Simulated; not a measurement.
# Photoelastic constants of diamond from strained cells, and the birefringence of a stressed (001) film

A diamond window or film under stress is no longer optically isotropic, and anyone who sends polarised light through it needs to know by how much. The size of the effect follows from three photoelastic constants. Here they are extracted from computed dielectric tensors of strained cells, applied to a film under tension, and tested on a cell under uniaxial stress. The starting structure came from the Crystallography Open Database.

| quantity | symbol | value | unit | origin |
| --- | --- | --- | --- | --- |
| optical permittivity at rest | $\varepsilon_\infty$ | 5.7640 | – | computed [1] |
| imposed strain along [001] | $\varepsilon$ | 1 | % | imposed in the run |
| strain across the axis | $\varepsilon_t$ | −0.1130 | % | computed [2] |
| in-plane stress of a (001) film, tension positive | $\sigma_c$ | 0.2 | GPa | chosen condition |

[1] Computed: unnamed code, plane waves and PAW, LDA, linear response at the zone centre, on cells relaxed at the same level.

[2] Computed: unnamed code, plane waves and PAW, LDA, atoms relaxed at each strain.

In the next table, and for the film, ⊥ means along the layer normal and ∥ means in the plane.

Rows under biaxial strain in the (001) plane: ε∞ along and across [001], and their inverses (computed: unnamed code, plane waves and PAW, LDA, linear response at the zone centre, on cells relaxed at the same level):

| ε∥ (%) | ε⊥ (%) | σ (GPa, tension +) | ε∞ along | ε∞ across | 1/ε∞ along | 1/ε∞ across |
| --- | --- | --- | --- | --- | --- | --- |
| −1.000 | 0.271 | −12.582 | 5.8342 | 5.6956 | 0.171403 | 0.175574 |
| 1.000 | −0.268 | 11.703 | 5.6986 | 5.8359 | 0.175482 | 0.171353 |

## A student's solution, containing one mistake

*Find the birefringence of a (001) film under 0.2 GPa tension.*

I write $B=1/\varepsilon_\infty$ and subtract the compressed row from the stretched one:

$$\Delta\varepsilon_\perp=\frac{-0.268-0.271}{100}=-0.005390,\qquad \Delta\varepsilon_\parallel=\frac{1.000-(-1.000)}{100}=0.02000$$

$$\Delta B_\perp=0.175482-0.171403=0.00408,\qquad \Delta B_\parallel=0.171353-0.175574=-0.00422$$

The difference of the two changes depends only on $p_{11}-p_{12}$:

$$p_{11}-p_{12}=\frac{0.00408-(-0.00422)}{-0.005390-0.02000}=-0.327$$

The strain difference in the film scales with the stress:

$$\delta=\varepsilon_\perp-\varepsilon_\parallel=\frac{-0.005390-0.02000}{11.703-(-12.582)}\times0.2000=-2.09\times10^{-4}$$

With $\Delta n=-\tfrac12 n^3(p_{11}-p_{12})\,\delta$ I get

$$\Delta n=-\frac{5.7640^3}{2}\times(-0.327)\times(-2.09\times10^{-4})=-0.00654$$

*The tutor's comments follow.*

## Refractive index and permittivity

The steps up to $\delta$ are right. In the last line the permittivity has been cubed in place of the index. Since $n=\sqrt{\varepsilon_\infty}$, the factor is $n^3=\varepsilon_\infty^{3/2}$, and the result is too large by another factor $n^3$, roughly 14.

The table of rows exposes this without any photoelastic constant. At 11.703 GPa the permittivities along and across the normal differ by $5.6986-5.8359\approx-0.14$. Dividing by $2n$, about 4.8, gives an index difference of about −0.03. The film stress is some sixty times smaller, so the answer must lie near $-5\times10^{-4}$.

## The photoelastic tensor in a (001) layer

To first order in strain, $\Delta B_i=p_{ij}\varepsilon_j$. For normal strains along the axes of a cubic crystal this reads

$$\Delta B_x=p_{11}\varepsilon_x+p_{12}(\varepsilon_y+\varepsilon_z),$$

and cyclically. With $\varepsilon_x=\varepsilon_y=\varepsilon_\parallel$ and $\varepsilon_z=\varepsilon_\perp$,

$$\Delta B_\perp=p_{11}\varepsilon_\perp+2p_{12}\varepsilon_\parallel,\qquad
\Delta B_\parallel=p_{12}\varepsilon_\perp+(p_{11}+p_{12})\varepsilon_\parallel.$$

If $B(s)=B_0+B_1s+B_2s^2+\dots$ for an imposed strain $s$, then $B(s)-B(-s)=2B_1s$ up to third order. The quadratic term drops out, which is why rows of opposite strain are subtracted. The symbols $\Delta B$ and $\Delta\varepsilon$ in the student's work are these differences, and the linear equations hold between them.

Subtracting the second equation from the first gives

$$\Delta B_\perp-\Delta B_\parallel=(p_{11}-p_{12})(\varepsilon_\perp-\varepsilon_\parallel),$$

the relation the student used. Putting $p_{11}=(p_{11}-p_{12})+p_{12}$ into the first equation and solving for $p_{12}$,

$$p_{12}=\frac{\Delta B_\perp-(p_{11}-p_{12})\Delta\varepsilon_\perp}{\Delta\varepsilon_\perp+2\Delta\varepsilon_\parallel}
=\frac{0.00408-(-0.327)(-0.005390)}{-0.005390+2\times0.02000}=0.0670$$

$$p_{11}=-0.327+0.0670=-0.260$$

## The shear constant from a (111) layer

Rows under biaxial strain in the (111) plane: ε∞ along and across [111], and their inverses (computed: unnamed code, plane waves and PAW, LDA, linear response at the zone centre, on cells relaxed at the same level):

| ε∥ (%) | ε⊥ (%) | σ (GPa, tension +) | ε∞ along | ε∞ across | 1/ε∞ along | 1/ε∞ across |
| --- | --- | --- | --- | --- | --- | --- |
| −1.000 | 0.117 | −13.823 | 5.8190 | 5.7020 | 0.171851 | 0.175377 |
| 1.000 | −0.113 | 12.639 | 5.7146 | 5.8331 | 0.174990 | 0.171435 |

With unit normal $\mathbf m=(1,1,1)/\sqrt3$ the strain tensor is $\varepsilon_\parallel\mathbf 1+(\varepsilon_\perp-\varepsilon_\parallel)\,\mathbf m\mathbf m$. Each off-diagonal element is $(\varepsilon_\perp-\varepsilon_\parallel)/3$. The engineering shear strain is twice that, so each off-diagonal element of $\Delta B$ is

$$c=\tfrac23\,p_{44}(\varepsilon_\perp-\varepsilon_\parallel).$$

A symmetric matrix with equal diagonal elements $b$ and equal off-diagonal elements $c$ has the eigenvalue $b+2c$ along [111] and $b-c$ across it. Their difference is $3c$, hence

$$\Delta B_\perp-\Delta B_\parallel=2p_{44}(\varepsilon_\perp-\varepsilon_\parallel).$$

With strains in per cent, and again taking differences between the rows,

$$p_{44}=\frac{100\,[(0.174990-0.171851)-(0.171435-0.175377)]}{2\,[(-0.113-0.117)-(1.000-(-1.000))]}=-0.159$$

This constant includes the shift of the two sublattices against each other, because the atoms were relaxed. Symmetry forbids such a shift under the (001) strain.

## Birefringence of the film

For $\Delta n=n_\perp-n_\parallel$ small against $n$,

$$\frac1{n_\perp^2}-\frac1{n_\parallel^2}=\frac{(n_\parallel-n_\perp)(n_\parallel+n_\perp)}{n_\perp^2n_\parallel^2}\approx-\frac{2\Delta n}{n^3}.$$

The left side equals $(p_{11}-p_{12})\,\delta$, so

$$\Delta n=-\tfrac12\,\varepsilon_\infty^{3/2}(p_{11}-p_{12})\,\delta
=-\frac{5.7640^{3/2}}{2}\times(-0.327)\times(-2.09\times10^{-4})=-4.73\times10^{-4}$$

This agrees with the estimate read from the rows. With this static value, light travelling in the plane of the film gathers a path difference of 0.473 µm per millimetre. Light travelling along the normal sees none, because the stress is equal in both in-plane directions.

## Uniaxial stress along [001]

Now the axis is stretched by $\varepsilon$ and both transverse directions change by $\varepsilon_t$. The same tensor gives

$$\Delta B_{\rm ax}=p_{11}\varepsilon+2p_{12}\varepsilon_t,\qquad
\Delta B_{\rm tr}=p_{12}\varepsilon+(p_{11}+p_{12})\varepsilon_t,$$

and the permittivity follows by inverting $1/\varepsilon_\infty+\Delta B$:

$$\Delta\varepsilon_\infty^{\rm ax}=\frac{1}{\dfrac1{5.7640}+\dfrac{-0.260\times1.000+2\times0.0670\times(-0.1130)}{100}}-5.7640=0.0929$$

$$\Delta\varepsilon_\infty^{\rm tr}=\frac{1}{\dfrac1{5.7640}+\dfrac{0.0670\times1.000+(-0.260+0.0670)\times(-0.1130)}{100}}-5.7640=-0.0294$$

| quantity | this estimate | held against | unit | estimate less reference |
| --- | --- | --- | --- | --- |
| change of ε∞ along the axis | 0.0929 | 0.0934 (a) | – | −5.0×10⁻⁴ |
| change of ε∞ across the axis | −0.0294 | −0.0287 (a) | – | −7.0×10⁻⁴ |

(a) Full calculation of the withheld runs, as in [1].

The reference is a full linear-response calculation of the uniaxially stressed cell, also in LDA, which was not used to find the constants. It tests the tensor form and the linearity, but neither LDA itself nor $p_{44}$, which does not enter. The transverse strain was taken from the computed cell, so elasticity is not tested either.

## What the small miss says about diamond

The estimates lie below the reference by $5\times10^{-4}$ along the axis and $7\times10^{-4}$ across it, about half a per cent and two per cent of the changes. Rounding the constants accounts for at most about $2\times10^{-4}$.

The (001) rows point to the cause. The mean of their two values of $1/\varepsilon_\infty$ lies below $1/5.7640$, by roughly $5\times10^{-5}$ along the normal and $3\times10^{-5}$ across it. Multiplied by $\varepsilon_\infty^2$, this raises the permittivity by roughly 0.0016 and 0.0009. That much is shown: strain of either sign adds a small positive part, which the subtraction removed from the constants. A test cell strained in one sense only keeps such a part. It is argued, not shown, that this explains the miss; the sign is right in both directions, and the smaller size suits a cell stretched along one axis instead of two.

At one per cent strain diamond's dielectric response is therefore very nearly linear. The constants also show how its bonds respond. For an equal strain $\eta$ along all axes, $\Delta B=(p_{11}+2p_{12})\eta$, and the bracket is about −0.13. Expansion thus raises the permittivity although it dilutes the electrons: the stretched covalent bonds become more polarisable faster than their density falls.

For the film, the constants are those of the static limit: the linear response was calculated for a constant electric field, with no optical frequency in it. For visible light they are an approximation, reasonable because its photon energy lies well below the strong direct transitions of diamond. Those transitions, which begin above the indirect gap, govern most of the dispersion, and it grows as the photon energy approaches them. How far the constants shift between the static limit and the visible was not calculated here. LDA makes the gap too small and so tends to enlarge $\varepsilon_\infty$; an excess of two per cent there would add three per cent to the birefringence through the power 3/2. An error in $p_{11}-p_{12}$ enters in direct proportion; the test above, made within LDA, does not show how large it is. Within LDA and in the static limit, the film's birefringence is thus about $5\times10^{-4}$ in size, with the higher index for light polarised in the plane.

Wall times in the study that this comes from, which may hold more runs than are used here (LDA, C, 2 atoms, cutoff 420 eV), on shared hosts:

| run | k-mesh | hardware | runs | wall time |
| --- | --- | --- | --- | --- |
| cell relaxation | 10×10×10 | 4 threads of Arm Neoverse N1 | 1 | 1.1 s |
| cell relaxation | 12×12×12 | 4 threads of Arm Neoverse N1 | 18 | 0.82 to 5 s each |
| DFPT phonons | 12×12×12 | 4 threads of Arm Neoverse N1 | 17 | 9.8 to 30 s each |
| cell relaxation | 10×10×10 | 4 threads of Intel Xeon at 2.50GHz (Skylake/Cascade Lake) | 1 | 6.4 s |
| cell relaxation | 12×12×12 | 4 threads of Intel Xeon at 2.50GHz (Skylake/Cascade Lake) | 18 | 5.5 to 34 s each |
| DFPT phonons | 12×12×12 | 4 threads of Intel Xeon at 2.50GHz (Skylake/Cascade Lake) | 17 | 14 to 93 s each |
